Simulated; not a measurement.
# Charge state +1 of Mg_Zn in ZnS (F-43m), part 2 of 2

How does the lattice of ZnS (F-43m) respond to Mg_Zn at charge +1, and which states lie at the filling edge? The model is a cell of 54 host atoms with 1 Zn taken out and 1 Mg put in.

Plane-wave PAW DFT, r2SCAN; relaxation and single points of a defect supercell at fixed charge in a uniform background.

So far: The starting structure; Relaxation, r2SCAN.

### Step 2. Relaxation, r2SCAN (continued)

Level of this step: plane-wave PAW DFT, r2SCAN; relaxation of all atoms of a defect supercell at fixed charge in a uniform background; PAW set soft_1.

Step by step:

```
step  energy less that of the first step (eV)  largest force component (eV/Å)
   1                                   0.0000                          0.9343
   2                                  -0.5586                          0.4184
   3                                  -0.7110                          0.0327
   4                                  -0.7115                          0.0299
   5                                  -0.7080                          0.0359
   6                                  -0.7124                          0.0068
```

Relaxation step 5 was tried and not accepted.

The atoms that moved most (Å, from the sites as typed, ahead of the random displacement, the mean shift of all atoms taken out):

```
atom      dx      dy      dz  length
 S24   0.051   0.052  -0.049   0.088
 S28   0.050  -0.046   0.048   0.083
 S40  -0.045   0.048   0.048   0.082
 S22  -0.036  -0.037  -0.037   0.064
Zn37  -0.003   0.010  -0.017   0.020
Zn25   0.009  -0.003  -0.017   0.019
Zn35   0.008  -0.017  -0.002   0.019
 Zn9  -0.016  -0.002   0.008   0.018
```

The largest force component ends at 0.0068 eV/Å, within the tolerance of 0.02 eV/Å. The energy fell by 0.71 eV, counted from the randomly displaced start.

Neighbours of Mg47 at the end:

```
atom  distance (Å)
 S22         2.411
 S24         2.414
 S40         2.414
 S28         2.414
Zn43         3.814
Zn53         3.815
Zn11         3.816
Zn25         3.826
Zn37         3.827
Zn35         3.829
 Zn5         3.829
Zn51         3.831
 Zn9         3.833
Zn29         3.838
Zn41         3.838
Zn45         3.840
```

### Step 3. Levels and charges at this geometry

The relaxed structure is kept and the sampling changed to a 2×2×2 shifted mesh. This run also reports how far each state near the gap is spread, and the spin density at the nuclei.

The sampling is now a 2×2×2 shifted mesh.

qp1_M1.point/input.yaml

```yaml
crystal:
  checkpoint: "../qp1_M1.relax_smeared.run"
  host: checkpoint
total_charge: 1
basis:
  ecutwfc: 500
  xc_grid: 2
hamiltonian:
  xc: r2scan
  pseudopotentials: { kind: paw, paw: { folder: soft_1 } }
kpoints:
  mp_grid: { grid: [2, 2, 2], shift: [0.5, 0.5, 0.5] }
magnetization:
  spin_polarized: true
  initial_magnetization: 1
  spin_locking: { lock_magnetization: hard }
scf:
  occupations: { method: fermi_dirac, width: 0.01 }
  max_iter: 80
output:
  forces: true
  eigenvalues: true
  charged_corrections:
    epsilon: 6.09
    static_epsilon: 9.21
    defect_position: [0.666667, 0.333333, 0.666667]
  eigenstates: { localisation: true }
  populations: true
  efg: {}
checkpoint:
  read: "../qp1_M1.relax_smeared.run"
  write: "../qp1_M1.point.run"
  compress: false
  write_wavefunctions: false
  write_every: 100000
```

Command:

```bash
> dft run input.yaml --threads 4 --pin off --max-ram 15073MiB --backend cpu --events-out ev --progress --plain --runs-dir out
```

Numbers of over 12 decimals in the logs are rounded to 6 here.

Log:

```text
[...]
crystal.checkpoint: the structure is that of <dir>, a `relax` run, at its step 6: its result, under r2scan at a charge of 1 e; 54 atoms read, 0 with a starting moment; crystal.structure_sha256 for this input is
[...]
Crystal: 54 atoms, lattice volume = 1057.178 Å³
Basis set: ecut = 500 eV, 26813 PW (Γ), exchange–correlation on 180×180×180 points (8 copies of the dense FFT grid, shifted against one another)
Bands: 296, of which v1, the nominal top of the filled ones, is band 242 counted from 1 (241 counted from 0)
Symmetry: 1 space group operations
[...]
k-points: 4 of 8 (time reversal used)
[...]
Stability of the state it starts from, as read at its close in the collinear treatment: not read, because the mixer in use, unlike msr1, does not test its closes by its own steps (another_mixer); its run was given moments
Starting moments: Σ|m| = 1 μB on 54 of 54 sites; this step starts from the density that it was given
[...]
SCF iter   1: F=—  HF=-112910.563344 eV  |F-HF|=—  |Δ(HF+E_count)|=         —  Δρ=1.03e-3 (↑1.02e-3 ↓1.03e-3)  dr2=5.67e-2  dr2_τ=6.35e-4  dr2_m=2.51e-5  M=1.000 μB ∫|m|=1.139 μB  β_m=1.20  ethr=1.14e-5  ⟨swp⟩=11.6  Hψ=19242  notcnv=0  defer=50
[...]
spin=Collinear: Resta preconditioning applied to the charge; magnetization (m = ρ↑ − ρ↓) channel mixes plain (no charge-response kernel on spin).
SCF iter   2: F=—  HF=-112910.556051 eV  |F-HF|=—  |Δ(HF+E_count)|=   7.29e-3  Δρ=7.41e-4 (↑7.41e-4 ↓7.40e-4)  dr2=2.91e-2  dr2_τ=4.21e-5  dr2_m=6.13e-7  M=1.000 μB ∫|m|=1.139 μB  β_m=1.20  ethr=1.14e-5  ⟨swp⟩=2.0  Hψ=2766  notcnv=0  defer=393  κ⁻¹=1.0e0(r=1)
[...]
SCF iter  10: F=-112910.552983 eV  HF=-112910.552983 eV  |F-HF|=2.21e-8  |Δ(HF+E_count)|=   3.51e-8  Δρ=8.45e-7 (↑8.45e-7 ↓7.97e-7)  dr2=1.85e-8  dr2_τ=1.49e-10  dr2_m=4.42e-10  M=1.000 μB ∫|m|=1.139 μB  ethr=2.07e-11  ⟨swp⟩=13.6  Hψ=14902  notcnv=0
SCF 1 converged in 10 iterations: F = -112910.552983 eV  dr2 = 1.85e-8
[...]
this state was not tested for a lower state beside it, because the mixer in use, unlike msr1, does not test its closes by its own steps (another_mixer; see scf.mixing.algorithm and scf.lower_state_search)
SCF converged after 10 iterations
Magnetization: 1.0000 μB (242.0000 up, 241.0000 down)
Absolute magnetization: 1.1448 μB (∫|ρ↑−ρ↓|, with the PAW one-centre terms)
[...]
Per-site moments (μB) at R_I (Å): [(0.00480376, 0.958452), (0.024341, 0.957654), (0.00483411, 0.958736), [... 51 left out ...]
Free energy (F): -112910.552983 eV
[...]
Internal energy: -112910.548208 eV  (E = F + TS)
E sigma→0 (E₀):  -112910.550595 eV
Entropy (-TS):   -0.004775 eV (-0.088 meV/atom)
Fermi energy:    5.382871 (↑ 7.092101, ↓ 5.320554) eV
[...]
--- Forces (eV/Å), atoms counted from 1 ---
  atom   1  Zn     0.02384317     0.02230111     0.02189382
  atom   2  S     -0.02488820    -0.01026221    -0.01720830
  [... 19 atoms left out ...]
  atom  22  S     -0.00965690    -0.00961797    -0.00536011
  [... 1 atom left out ...]
  atom  24  S     -0.01601422    -0.01738678    -0.00058841
  atom  25  Zn     0.01924636     0.01650389     0.01716423
  [... 2 atoms left out ...]
  atom  28  S     -0.01734737    -0.00447396    -0.01272102
  atom  29  Zn     0.02387888     0.02571250     0.01865241
  [... 5 atoms left out ...]
  atom  35  Zn     0.02187403     0.02187971     0.00901994
  [... 4 atoms left out ...]
  atom  40  S     -0.00776718    -0.01264082    -0.01269531
  [... 2 atoms left out ...]
  atom  43  Zn     0.02031168     0.02230899     0.01817625
  [... 3 atoms left out ...]
  atom  47  Mg    -0.01167504    -0.01286794    -0.00705500
  [... 5 atoms left out ...]
  atom  53  Zn     0.02239999     0.02298444     0.01790074
  [... 1 atom left out ...]
  max |Σ_I F_I| component: 1.80e-3 eV/Å
--- PAW observables at the nuclei: V_zz in 10²¹ V/m², potentials from the cell's mean, atoms counted from 1 ---
  [... 42 lines on atoms farther from the defect left out ...]
  atom  22  S  V_zz =    -4.870227   η = 0.0024   by run symmetry: allowed
            electrostatic potential = -1632.846039 V   contact ρ = 19865.222428 e/Å³   contact ρ_s (e/Å³): all electrons +0.046528, valence +0.039808
  [... 2 lines on atoms farther from the defect left out ...]
  atom  24  S  V_zz =    -4.275605   η = 0.1499   by run symmetry: allowed
[...]
atom  25  Zn V_zz =    -0.554297   η = 0.1518   by run symmetry: allowed
[...]
atom  28  S  V_zz =    -4.268169   η = 0.1485   by run symmetry: allowed
[...]
atom  29  Zn V_zz =    -0.660906   η = 0.9588   by run symmetry: allowed
[...]
atom  35  Zn V_zz =    -0.558350   η = 0.3421   by run symmetry: allowed
[...]
atom  40  S  V_zz =    -4.258417   η = 0.1490   by run symmetry: allowed
[...]
atom  43  Zn V_zz =    +0.592978   η = 0.8962   by run symmetry: allowed
[...]
atom  47  Mg V_zz =    -0.014453   η = 0.2762   by run symmetry: allowed
[...]
atom  53  Zn V_zz =    +0.608701   η = 0.8734   by run symmetry: allowed
[...]
--- Charged-cell corrections in eV (Makov–Payne, q = +1.000 e, ε = 6.090 of the electrons, 9.210 with the ions) ---
[...]
E_corr1          = +0.335193  (monopole, q²α_M/2εL)
  F Makov-Payne    = n/a  (the rows are of the electrons' constant alone; dft place-levels tells what screens the charge)
[...]
--- Band table (eV; the first three rows and the last of 8) ---
[...]
[... further k-points left out ...]
--- Löwdin populations: 54 sites ---
  site symbol       q [e]    m [muB]
     0     Zn     10.6702     0.0009
     1      S      7.1058     0.0377
  [... 19 atoms left out ...]
    21      S      7.1618     0.0316
  [... 1 atom left out ...]
    23      S      7.1629     0.0288
    24     Zn     10.6683     0.0009
  [... 2 atoms left out ...]
    27      S      7.1626     0.0288
    28     Zn     10.6685     0.0009
  [... 5 atoms left out ...]
    34     Zn     10.6683     0.0009
  [... 4 atoms left out ...]
    39      S      7.1626     0.0288
  [... 2 atoms left out ...]
    42     Zn     10.6688     0.0009
  [... 3 atoms left out ...]
    46     Mg      8.5560    -0.0011
  [... 5 atoms left out ...]
    52     Zn     10.6688     0.0009
  [... 1 atom left out ...]
  spilling = 0.010298 (of n_electrons = 483.000000)
```

The job ended after 7.3 min (4 threads of Arm Neoverse V1, shared host; peak memory 8.1 GiB; 27 min of CPU time).

Under r2SCAN at a 2×2×2 shifted mesh the largest force component on this structure is 0.03 eV/Å.

From eigenstates.tsv, first k-point; energies on the run's zero. The participation number counts the atoms that a state is spread over, of 54; bands count from 0.

```
spin  band  energy (eV)  occupation  participation  largest share on  share
down   234        4.859        1.00           37.6               S48   0.06
down   235        4.860        1.00           37.5               S48   0.06
down   236        4.882        1.00           37.1                S6   0.04
down   237        4.988        1.00           45.8               S14   0.03
down   238        5.079        1.00           42.4               S44   0.03
down   239        5.081        1.00           42.4               S16   0.03
down   240        5.490        0.00           41.5                S8   0.03
down   241        5.492        0.00           41.5               S18   0.03
down   242        8.749        0.00           52.5               Zn3   0.02
down   243        9.473        0.00           49.8              Zn45   0.02
down   244        9.636        0.00           46.1              Zn21   0.04
  up   236        4.833        1.00           37.0                S6   0.04
  up   237        4.973        1.00           45.8               S14   0.03
  up   238        5.030        1.00           42.4               S44   0.03
  up   239        5.032        1.00           42.4               S16   0.03
  up   240        5.438        1.00           41.6                S8   0.03
  up   241        5.439        1.00           41.5               S18   0.03
  up   242        8.739        0.00           52.5               Zn3   0.02
  up   243        9.473        0.00           49.8              Zn45   0.02
  up   244        9.634        0.00           46.1              Zn21   0.04
  up   245        9.795        0.00           51.1              Zn13   0.03
  up   246        9.798        0.00           51.3              Zn19   0.03
```

Valence electrons by atom (Löwdin), nearest atoms first, with the excess over far atoms of the same element, which can also hold differences between inequivalent host sites (the log counts sites from 0):

```
atom  distance from the centre (Å)  electrons  excess
Mg47                          0.01      8.556       -
 S22                          2.40      7.162   0.056
 S28                          2.42      7.163   0.057
 S24                          2.42      7.163   0.058
 S40                          2.42      7.163   0.057
Zn53                          3.82     10.669  -0.001
Zn43                          3.82     10.669  -0.001
Zn25                          3.83     10.668  -0.002
```

The atoms' spheres hold 0.77 of the 1 μB, none over 0.03 μB.

Isotropic hyperfine couplings from the contact spin densities (Fermi contact term with core polarisation, no dipolar part), the largest:

```
atom  isotope  distance from the centre (Å)  contact spin density (e/Å³)  A (MHz)
Zn19     67Zn                          5.39                       -0.160     -6.6
 Zn3     67Zn                          5.40                       -0.160     -6.6
Zn33     67Zn                          5.39                       -0.160     -6.6
 Zn1     67Zn                          5.39                       -0.159     -6.6
Zn31     67Zn                          5.38                       -0.159     -6.6
Zn15     67Zn                          5.39                       -0.159     -6.6
Zn21     67Zn                          6.60                       -0.156     -6.5
Zn23     67Zn                          6.60                       -0.156     -6.5
Zn39     67Zn                          6.60                       -0.155     -6.5
Zn27     67Zn                          6.59                       -0.155     -6.5
```

From the caveats of place-levels on the r2SCAN run of this state at a 2×2×2 shifted mesh, each cut to its opening words:

- charge +1 (1 μB): it parts from the run at its places by a charge that spreads by about 3.8 Å along one vector (1.6 Å or more is wide), by its potential at epsilon 6.09, taken [...]
- charge +1 (1 μB): a band-filling correction moves a carrier to the host's band edge, which changes its energy by -0.259 eV
- charge +1 (1 μB): its alignment with the host at atomic sites is doubtful: the mean over the far sites moves by +0.0568 eV from their farther parts to their nearer, more than [...]
- charge +1 (1 μB): its moments are held at its close (magnetization.spin_locking), by a field of 0.059 eV a Bohr magneton, and its energy and levels are of the state that this [...]
- charge +1 (1 μB): flagged: stability check not made

### Step 4. Summary of results

| Property | Result |
| --- | --- |
| charge | +1 |
| total moment | 1.00 μB, locked in the input |
| energy gained in the first finished relaxation of this state as set up | 0.71 eV, from the randomly displaced start |
| largest displacement from the ideal sites | 0.09 Å |
| neighbours of Mg47 | S 2.41, S 2.41, S 2.41, S 2.41, Zn 3.81, Zn 3.82, Zn 3.82, Zn 3.83, Zn 3.83, Zn 3.83, Zn 3.83, Zn 3.83, Zn 3.83, Zn 3.84 Å |
| move of Mg47 off its site | 0.01 Å |
| states at the filling edge | filled in part |

In words: At charge +1 the cell relaxes by 0.71 eV from its start (a figure that depends in part on that start) in its first finished relaxation; after the last one (r2SCAN) atoms stand up to 0.09 Å from the ideal sites. place-levels (r2SCAN) holds charge +1 at 1 μB, and puts (+1/0) at 0.00 eV (with band filling) above the valence top, with a gap of 2.70 eV. The energy fell by 0.712 eV from the randomly displaced start; against the sites as typed, S24 ends farthest off, by 0.09 Å, once the mean shift is taken out. Against a neutral run at the same places, place-levels reads the difference in charge as wide (3.79 Å where it is widest against the cell, wide from 1.62 Å); the carrier so read can be that of either run. Under r2SCAN at a 2×2×2 shifted mesh, some levels at the filling edge are filled in part, under a smearing of 0.01 eV. Under r2SCAN at a 2×2×2 shifted mesh, the place-levels run that reads this state adds a band-filling term of -0.26 eV, which it does where it finds carriers beyond a band edge of the host. Under r2SCAN the spin or a carrier reads as spread out; as far as it is, those hyperfine couplings shrink as the cell grows and aren't those of a centre alone. Fixed occupations did not converge here, and a width of 0.01 eV did. Keep in mind: r2SCAN makes the gap too small and tends to spread out bound carriers.

[Logs are printed without paths, hosts, clocks, repeated set-up lines and the standing remarks that a program may print on its own settings, such as how far it seeks lower states.]

[Hosts, paths, dates, database ids (printed as entryN), source tags and the programs' standing remarks are cut or masked in the printed files.]

[A defect's name tells the site on which it was built; relaxed atoms can leave that site.]

[For some hosts the program warned that the k-mesh of the response run may be too coarse for force constants and the static dielectric constant; such warnings are not shown here.]
